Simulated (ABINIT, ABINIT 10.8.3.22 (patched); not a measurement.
## TaAgO3 (Pm-3m): G0W0 on several meshes in ABINIT

Wanted: mesh dependence and cost of G0W0 for TaAgO3 (Pm-3m).

Calculated with ABINIT 10.8.3.22 (patched build); PBEsol and many-body steps on it, plane waves.

## (1) The structure

It takes space group Pm-3m (No. 221, cubic). The conventional cell has a = 3.999 Å, b = 3.999 Å, c = 3.999 Å, α = 90.00°, β = 90.00°, γ = 90.00°. Nearest to Ta lie 6 O at 2.00 Å. Ag has 12 O at 2.83 Å nearest. Nearest to O lie 2 Ta at 2.00 Å. Farther neighbours and most contacts between anions are not listed.

The cell and positions are those that the Materials Project relaxed with its own functionals (PBE, PBE+U or r2SCAN), kept fixed. Spin-orbit coupling is left out unless a step names it.

## (2) Empty states on the mesh, 2×2×2 mesh, 140 bands

This step: ABINIT 10.8.3.22 (patched build); DFT, PBEsol, plane waves, norm-conserving pseudopotentials.

The sums over transitions need many empty states on a uniform mesh; this step solves for them.

Contents of run.abi:

```
acell 3*1.0 Angstrom
rprim 
  3.999370000000 0.000000000000 0.000000000000
  0.000000000000 3.999370000000 0.000000000000
  0.000000000000 0.000000000000 3.999370000000
ntypat 3
znucl 73 47 8
natom 5
typat 1 2 3 3 3
xred 
  0.000000000000 0.000000000000 0.000000000000
  0.500000000000 0.500000000000 0.500000000000
  0.000000000000 0.000000000000 0.500000000000
  0.000000000000 0.500000000000 0.000000000000
  0.500000000000 0.000000000000 0.000000000000
pp_dirpath "pseudos"
pseudos "Ta.upf, Ag.upf, O.upf"
ecut 37
ngkpt 2 2 2
nshiftk 1
shiftk 0 0 0
kptopt 1
chksymbreak 0
iscf -2
irdden 1
istwfk *1
nband 140
nbdbuf 12
tolwfr 1e-09
nstep 60
prtvol 0
indata_prefix "in"
outdata_prefix "out"
tmpdata_prefix "tmp"
```

Started as:

```sh
> abinit run.abi > log
```

Numbers of over 12 decimals in the logs are rounded to 6 here.

Log:

```text
.Version 10.8.3.22 of ABINIT. v10.8.2 released Aug 2026.

 Symmetries : space group Pm -3 m (#221); Bravais cP (primitive cubic)
[... echo of the input left out ...]
== DATASET  1 ==================================================================
-   mpi_nproc: 1, omp_nthreads: -1 (-1 if OMP is not activated)

--- !DatasetInfo
iteration_state: {dtset: 1, }
dimensions: {natom: 5, nkpt: 4, mband: 140, nsppol: 1, nspinor: 1, nspden: 1, mpw: 4697, }
cutoff_energies: {ecut:  37.0, pawecutdg:  -1.0, }
[...]
2.81822    2.84869    2.84869    2.96165    2.96165    2.96165    2.96986    2.96986
   2.96986    2.98922    2.98922    2.98922    3.01242    3.01242    3.01242    3.03073
   3.03581    3.03581    3.08696    3.09028
 prteigrs : prtvol=0 or 1, do not print more k-points.

== END DATASET(S) ==============================================================
================================================================================

 -outvars: echo values of variables after computation  --------
            nband         140
             nkpt           4
          spgroup         221
 [... the other variables as echoed above ...]

 Calculation completed.
```

The job ended after 96 s (1 MPI rank of Arm Neoverse V1, shared host; peak memory 0.11 GiB).

This step gave:

```yaml
gap: 1.588 eV
k_of_the_valence_top: 0.5, 0.5, 0
k_of_the_conduction_bottom: 0, 0, 0
least_direct_gap: 2.171 eV
k_points_computed: 4
lowest_point_of_the_top_converged_band_above_the_valence_top: 71.1657 eV
```

On this mesh the gap is 1.588 eV.

The density comes from a self-consistent run that is not shown.

## (3) Screening, 2×2×2 mesh, 67 bands, screening to 114.3 eV

The RPA dielectric matrix is built and inverted for each q.

This step: RPA screening on PBEsol, plane waves, norm-conserving pseudopotentials.

run.abi: that of step 2 with these lines changed.

```diff
@@ -23,10 +23,11 @@
 chksymbreak 0
-iscf -2
-irdden 1
 istwfk *1
-nband 140
-nbdbuf 12
-tolwfr 1e-09
-nstep 60
-prtvol 0
+occopt 1
+irdwfk 1
+optdriver 3
+nband 67
+ecuteps 4.2
+inclvkb 2
+awtr 1
+symchi 1
 indata_prefix "in"
```

Started as:

```sh
> abinit run.abi > log
```

Log:

```text
.Version 10.8.3.22 of ABINIT. v10.8.2 released Aug 2026.

 Symmetries : space group Pm -3 m (#221); Bravais cP (primitive cubic)
[... echo of the input left out ...]
== DATASET  1 ==================================================================
-   mpi_nproc: 1, omp_nthreads: -1 (-1 if OMP is not activated)

--- !DatasetInfo
iteration_state: {dtset: 1, }
dimensions: {natom: 5, nkpt: 4, mband: 67, nsppol: 1, nspinor: 1, nspden: 1, mpw: 4697, }
cutoff_energies: {ecut:  37.0, pawecutdg:  -1.0, }
electrons: {nelect:   5.00000000E+01, charge:   0.00000000E+00, occopt:   1.00000000E+00, tsmear:   1.00000000E-02, }

 SCREENING: Calculation of the susceptibility and dielectric matrices

 Based on a program developped by R.W. Godby, V. Olevano, G. Onida, and L. Reining.
 Incorporated in ABINIT by V. Olevano, G.-M. Rignanese, and M. Torrent.
.Using double precision arithmetic ; gwpc =  8

[... cell and pseudopotentials left out ...]
--------------------------------------------------------------------------------

 ==== K-mesh for the wavefunctions ====
 Number of points in the irreducible wedge :     4
[... list of points left out ...]
 Together with 48 symmetry operations and time-reversal symmetry
 yields     8 points in the full Brillouin Zone.

 ==== Q-mesh for the screening function ====
 Number of points in the irreducible wedge :     4
[... list of points left out ...]
 Together with 48 symmetry operations and time-reversal symmetry
 yields     8 points in the full Brillouin Zone.

 setmesh: FFT mesh size selected  =    27x   27x   27
          total number of points  =        19683

 vcoul_init : cutoff-mode = AUXILIARY_FUNCTION
 q-points for optical limit:   1
     1)      0.000010    0.000020    0.000030

- screening: taking advantage of time-reversal symmetry
- Maximum band index for partially occupied states nbvw = 25
- Remaining bands to be divided among processors   nbcw = 42
- Number of bands treated by each node ~42

 Number of electrons calculated from density =   50.0000; Expected =   50.0000
 average of density, n =  0.115824
 r_s =    1.2726
 omega_plasma =   32.8288 [eV]

 calculating chi0 at frequencies [eV] :
  1    0.000000E+00    0.000000E+00
  2    0.000000E+00    3.282879E+01

--------------------------------------------------------------------------------
  q-point number  1        q = ( 0.000000, 0.000000, 0.000000) [r.l.u.]
--------------------------------------------------------------------------------
[... chi0 elements left out ...]
 For q-point:  0.000010 0.000020 0.000030
  dielectric constant =  11.6432
  dielectric constant without local fields =  12.1938

  Average fulfillment of the sum rule on Im[epsilon] for q-point    1 :     36.77  [%]
[... wings left out ...]
  q-point number  2        q = ( 0.500000, 0.000000, 0.000000) [r.l.u.]
--------------------------------------------------------------------------------
[... chi0 elements left out ...]
  Average fulfillment of the sum rule on Im[epsilon] for q-point    2 :     47.50  [%]

 [... 2 further q-points ...]
```

Wall time 23 s (1 MPI rank); peak memory 0.26 GiB.

This step gave:

| Item | Value |
| --- | --- |
| ε∞ with local fields, on this mesh, along the program's q direction | 11.64 |
| the same without local fields | 12.19 |
| plasma frequency | 32.83 eV |
| plane waves in the screening matrix | 179 |

Local fields lower ε∞ by 5 %. On a Γ-centred mesh this coarse the value itself is usually too large, while a short band sum pulls it down.

## (4) 2×2×2

The self-energy is evaluated for the states that the input lists, and the levels follow from it, in one-shot runs by the linearised quasiparticle equation.

This step: G0W0 on PBEsol, plane waves, norm-conserving pseudopotentials.

run.abi: that of step 3 with these lines changed.

```diff
@@ -26,8 +26,19 @@
 irdwfk 1
-optdriver 3
+optdriver 4
 nband 67
+gwcalctyp 0
+ecutsigx 37
+symsigma 1
+nkptgw 3
+kptgw 
+  0.5000000000 0.5000000000 0.0000000000
+  0.0000000000 0.0000000000 0.0000000000
+  0.5000000000 0.0000000000 0.0000000000
+bdgw 
+  23 27
+  23 29
+  24 28
 ecuteps 4.2
-inclvkb 2
-awtr 1
-symchi 1
+irdscr 1
+ppmodel 1
 indata_prefix "in"
```

Started as:

```sh
> abinit run.abi > log
```

Log:

```text
.Version 10.8.3.22 of ABINIT. v10.8.2 released Aug 2026.

 Symmetries : space group Pm -3 m (#221); Bravais cP (primitive cubic)
[... echo of the input left out ...]
== DATASET  1 ==================================================================
-   mpi_nproc: 1, omp_nthreads: -1 (-1 if OMP is not activated)

--- !DatasetInfo
iteration_state: {dtset: 1, }
dimensions: {natom: 5, nkpt: 4, mband: 67, nsppol: 1, nspinor: 1, nspden: 1, mpw: 4697, }
cutoff_energies: {ecut:  37.0, pawecutdg:  -1.0, }
electrons: {nelect:   5.00000000E+01, charge:   0.00000000E+00, occopt:   1.00000000E+00, tsmear:   1.00000000E-02, }

 SIGMA: Calculation of the GW corrections

 Based on a program developped by R.W. Godby, V. Olevano, G. Onida, and L. Reining.
 Incorporated in ABINIT by V. Olevano, G.-M. Rignanese, and M. Torrent.
.Using double precision arithmetic ; gwpc =  8

[... cell and pseudopotentials left out ...]
--------------------------------------------------------------------------------

 ==== K-mesh for the wavefunctions ====
 Number of points in the irreducible wedge :     4
[... list of points left out ...]
 Together with 48 symmetry operations and time-reversal symmetry
 yields     8 points in the full Brillouin Zone.

 ==== Q-mesh for screening function ====
 Number of points in the irreducible wedge :     4
[... list of points left out ...]
 Together with 48 symmetry operations and time-reversal symmetry
 yields     8 points in the full Brillouin Zone.

 vcoul_init : cutoff-mode = AUXILIARY_FUNCTION
 q-points for optical limit:   1
     1)      0.000010    0.000020    0.000030
 setmesh: FFT mesh size selected  =    45x   45x   45
          total number of points  =        91125

 Number of electrons calculated from density =   50.0000; Expected =   50.0000
 average of density, n =  0.115824
 r_s =    1.2726
 omega_plasma =   32.8288 [eV]

 === KS Band Gaps ===
  >>>> For spin  1
   Minimum direct gap =   2.1713 [eV], located at k-point      :   0.5000  0.0000  0.0000
   Fundamental gap    =   1.5877 [eV], Top of valence bands at :   0.5000  0.5000  0.0000
                                       Bottom of conduction at :   0.0000  0.0000  0.0000
 SIGMA fundamental parameters:
 PLASMON POLE MODEL  1
 number of plane-waves for SigmaX                 4697
 number of plane-waves for SigmaC and W            179
 number of plane-waves for wavefunctions          4697
 number of bands                                    67
 number of independent spin polarizations            1
 number of spinorial components                      1
 number of k-points in IBZ                           4
 number of q-points in IBZ                           4
 number of symmetry operations                      48
 number of k-points in BZ                            8
 number of q-points in BZ                            8
 number of frequencies for dSigma/dE                 9
 frequency step for dSigma/dE [eV]                0.25
 number of omega for Sigma on real axis              0
 max omega for Sigma on real axis  [eV]           0.00
 zcut for avoiding poles [eV]                     0.10

 EPSILON^-1 parameters (SCR file):
 dimension of the eps^-1 matrix on file            179
 dimension of the eps^-1 matrix used               179
 number of plane-waves for wavefunctions          4697
 number of bands                                    67
 number of q-points in IBZ                           4
 number of frequencies                               2
 number of real frequencies                          1
 number of imag frequencies                          1

 matrix elements of self-energy operator (all in [eV])

 Perturbative Calculation

--- !SelfEnergy_ee
iteration_state: {dtset: 1, }
kpoint     : [   0.500,    0.500,    0.000, ]
spin       : 1
KS_gap     :    4.691
QP_gap     :    6.270
Delta_QP_KS:    1.579
data: !SigmaeeData |
     Band     E0 <VxcDFT>   SigX SigC(E0)      Z dSigC/dE  Sig(E)    E-E0       E
       23   5.502 -23.721 -29.563   5.560   0.795  -0.257 -23.945  -0.224   5.278
       24   5.502 -23.721 -29.563   5.560   0.795  -0.257 -23.945  -0.224   5.278
       25   6.058 -21.399 -26.342   5.356   0.775  -0.290 -21.079   0.321   6.378
       26  10.749 -17.780 -11.510  -3.901   0.802  -0.247 -15.881   1.900  12.648
       27  10.749 -17.780 -11.510  -3.901   0.802  -0.247 -15.881   1.900  12.648

--- !SelfEnergy_ee
iteration_state: {dtset: 1, }
kpoint     : [   0.000,    0.000,    0.000, ]
spin       : 1
KS_gap     :    2.709
QP_gap     :    3.415
Delta_QP_KS:    0.706
data: !SigmaeeData |
     Band     E0 <VxcDFT>   SigX SigC(E0)      Z dSigC/dE  Sig(E)    E-E0       E
       23   4.936 -20.181 -25.375   5.573   0.774  -0.292 -19.887   0.293   5.230
[...]
--- !SelfEnergy_ee
iteration_state: {dtset: 1, }
kpoint     : [   0.500,    0.000,    0.000, ]
spin       : 1
KS_gap     :    2.171
QP_gap     :    3.828
Delta_QP_KS:    1.656
data: !SigmaeeData |
     Band     E0 <VxcDFT>   SigX SigC(E0)      Z dSigC/dE  Sig(E)    E-E0       E
[...]
26   8.058 -14.934  -8.814  -4.121   0.828  -0.208 -13.280   1.654   9.712
       27  10.688 -17.776 -11.640  -3.796   0.801  -0.248 -15.902   1.874  12.562
       28  10.688 -17.776 -11.640  -3.796   0.801  -0.248 -15.902   1.874  12.562

== END DATASET(S) ==============================================================
================================================================================

 -outvars: echo values of variables after computation  --------
           etotal      0.0000000000E+00
            nband          67
             nkpt           4
          spgroup         221
 [... the other variables as echoed above ...]

 Calculation completed.
```

The job ended after 16 s (1 MPI rank; peak memory 0.28 GiB).

This step gave:

| Item | Value |
| --- | --- |
| G0W0 gap on the points computed | 2.267 eV |
| starting gap on the mesh | 1.588 eV |
| k of the valence top | 0.5, 0.5, 0 |
| k of the conduction bottom | 0, 0, 0 |
| Z at the valence top | 0.775 |
| Z at the conduction bottom | 0.835 |
| least direct G0W0 gap on the computed points | 3.415 eV |

The gap on the mesh goes from 1.59 eV to 2.27 eV, a correction of +0.68 eV.

## (5) Empty states on the mesh, 4×4×4 mesh, 73 bands

This step: DFT, PBEsol, plane waves, norm-conserving pseudopotentials.

run.abi: that of step 4 with these lines changed.

```diff
@@ -18,3 +18,3 @@
 ecut 37
-ngkpt 2 2 2
+ngkpt 4 4 4
 nshiftk 1
@@ -23,22 +23,10 @@
 chksymbreak 0
+iscf -2
+irdden 1
 istwfk *1
-occopt 1
-irdwfk 1
-optdriver 4
-nband 67
-gwcalctyp 0
-ecutsigx 37
-symsigma 1
-nkptgw 3
-kptgw 
-  0.5000000000 0.5000000000 0.0000000000
-  0.0000000000 0.0000000000 0.0000000000
-  0.5000000000 0.0000000000 0.0000000000
-bdgw 
-  23 27
-  23 29
-  24 28
-ecuteps 4.2
-irdscr 1
-ppmodel 1
+nband 73
+nbdbuf 6
+tolwfr 1e-09
+nstep 60
+prtvol 0
 indata_prefix "in"
```

Started as:

```sh
> abinit run.abi > log
```

Log:

```text
.Version 10.8.3.22 of ABINIT. v10.8.2 released Aug 2026.

 Symmetries : space group Pm -3 m (#221); Bravais cP (primitive cubic)
[... echo of the input left out ...]
== DATASET  1 ==================================================================
-   mpi_nproc: 1, omp_nthreads: -1 (-1 if OMP is not activated)

--- !DatasetInfo
iteration_state: {dtset: 1, }
dimensions: {natom: 5, nkpt: 10, mband: 73, nsppol: 1, nspinor: 1, nspden: 1, mpw: 4697, }
cutoff_energies: {ecut:  37.0, pawecutdg:  -1.0, }
[...]
1.47445    1.47445    1.47445    1.51784    1.54338    1.54338    1.54338    1.56940
   1.56940    1.61989    1.66123    1.66123    1.66123    1.67881    1.75774    1.75774
   1.75774
 prteigrs : prtvol=0 or 1, do not print more k-points.

== END DATASET(S) ==============================================================
================================================================================

 -outvars: echo values of variables after computation  --------
            nband          73
             nkpt          10
          spgroup         221
 [... the other variables as echoed above ...]

 Calculation completed.
```

Wall time 86 s (1 MPI rank); peak memory 0.12 GiB.

Numbers from this step:

| Item | Value |
| --- | --- |
| gap | 1.588 eV |
| k of the valence top | 0.5, 0.5, 0 |
| k of the conduction bottom | 0, 0, 0 |
| least direct gap | 2.171 eV |
| k points computed | 10 |
| lowest point of the top converged band, above the valence top | 37.15 eV |

On this mesh the gap is 1.588 eV.

## (6) Screening, 4×4×4 mesh, 67 bands, screening to 114.3 eV

This step: RPA screening on PBEsol, plane waves, norm-conserving pseudopotentials.

run.abi: that of step 5 with these lines changed.

```diff
@@ -23,10 +23,11 @@
 chksymbreak 0
-iscf -2
-irdden 1
 istwfk *1
-nband 73
-nbdbuf 6
-tolwfr 1e-09
-nstep 60
-prtvol 0
+occopt 1
+irdwfk 1
+optdriver 3
+nband 67
+ecuteps 4.2
+inclvkb 2
+awtr 1
+symchi 1
 indata_prefix "in"
```

Started as:

```sh
> abinit run.abi > log
```

Log:

```text
.Version 10.8.3.22 of ABINIT. v10.8.2 released Aug 2026.

 Symmetries : space group Pm -3 m (#221); Bravais cP (primitive cubic)
[... echo of the input left out ...]
== DATASET  1 ==================================================================
-   mpi_nproc: 1, omp_nthreads: -1 (-1 if OMP is not activated)

--- !DatasetInfo
iteration_state: {dtset: 1, }
dimensions: {natom: 5, nkpt: 10, mband: 67, nsppol: 1, nspinor: 1, nspden: 1, mpw: 4697, }
cutoff_energies: {ecut:  37.0, pawecutdg:  -1.0, }
electrons: {nelect:   5.00000000E+01, charge:   0.00000000E+00, occopt:   1.00000000E+00, tsmear:   1.00000000E-02, }

 SCREENING: Calculation of the susceptibility and dielectric matrices

 Based on a program developped by R.W. Godby, V. Olevano, G. Onida, and L. Reining.
 Incorporated in ABINIT by V. Olevano, G.-M. Rignanese, and M. Torrent.
.Using double precision arithmetic ; gwpc =  8

[... cell and pseudopotentials left out ...]
--------------------------------------------------------------------------------

 ==== K-mesh for the wavefunctions ====
 Number of points in the irreducible wedge :    10
[... list of points left out ...]
 Together with 48 symmetry operations and time-reversal symmetry
 yields    64 points in the full Brillouin Zone.

 ==== Q-mesh for the screening function ====
 Number of points in the irreducible wedge :    10
[... list of points left out ...]
 Together with 48 symmetry operations and time-reversal symmetry
 yields    64 points in the full Brillouin Zone.

 setmesh: FFT mesh size selected  =    27x   27x   27
          total number of points  =        19683

 vcoul_init : cutoff-mode = AUXILIARY_FUNCTION
 q-points for optical limit:   1
     1)      0.000010    0.000020    0.000030

- screening: taking advantage of time-reversal symmetry
- Maximum band index for partially occupied states nbvw = 25
- Remaining bands to be divided among processors   nbcw = 42
- Number of bands treated by each node ~42

 Number of electrons calculated from density =   50.0000; Expected =   50.0000
 average of density, n =  0.115824
 r_s =    1.2726
 omega_plasma =   32.8288 [eV]

 calculating chi0 at frequencies [eV] :
  1    0.000000E+00    0.000000E+00
  2    0.000000E+00    3.282879E+01

--------------------------------------------------------------------------------
  q-point number  1        q = ( 0.000000, 0.000000, 0.000000) [r.l.u.]
--------------------------------------------------------------------------------
[... chi0 elements left out ...]
 For q-point:  0.000010 0.000020 0.000030
  dielectric constant =   6.9283
  dielectric constant without local fields =   7.2209

  Average fulfillment of the sum rule on Im[epsilon] for q-point    1 :     36.85  [%]
[... wings left out ...]
  q-point number  2        q = ( 0.250000, 0.000000, 0.000000) [r.l.u.]
--------------------------------------------------------------------------------
[... chi0 elements left out ...]
  Average fulfillment of the sum rule on Im[epsilon] for q-point    2 :     54.63  [%]

 [... 8 further q-points ...]
```

It took 2.1 min on 1 MPI rank; peak memory 0.48 GiB.

This step gave:

* ε∞ with local fields, on this mesh, along the program's q direction: 6.928
* the same without local fields: 7.221
* plasma frequency: 32.83 eV
* plane waves in the screening matrix: 179

[end of part 1 of 2]

[Paths, hosts, dates, memory and timing lines, banners, echoed tables and standing remarks are left out of the program output.]

[Logs are printed without paths, hosts, clocks, repeated set-up lines and the standing remarks that a program may print on its own settings, such as how far it seeks lower states.]

[Runs of the session that timed out or met a known fault of the program may be left out.]

[Hosts, paths, dates, database ids (printed as entryN), source tags and the programs' standing remarks are cut or masked in the printed files.]

[G0W0 gaps are taken among the corrected bands and points alone; a level outside them can change the order at an edge.]

[Where the unnamed code stands beside ABINIT at settings called matched, ABINIT's density can come from a denser mesh and the files from another edition; pairs whose starting gaps differed by over 0.03 eV were left out, so agreement reads better than it is.]
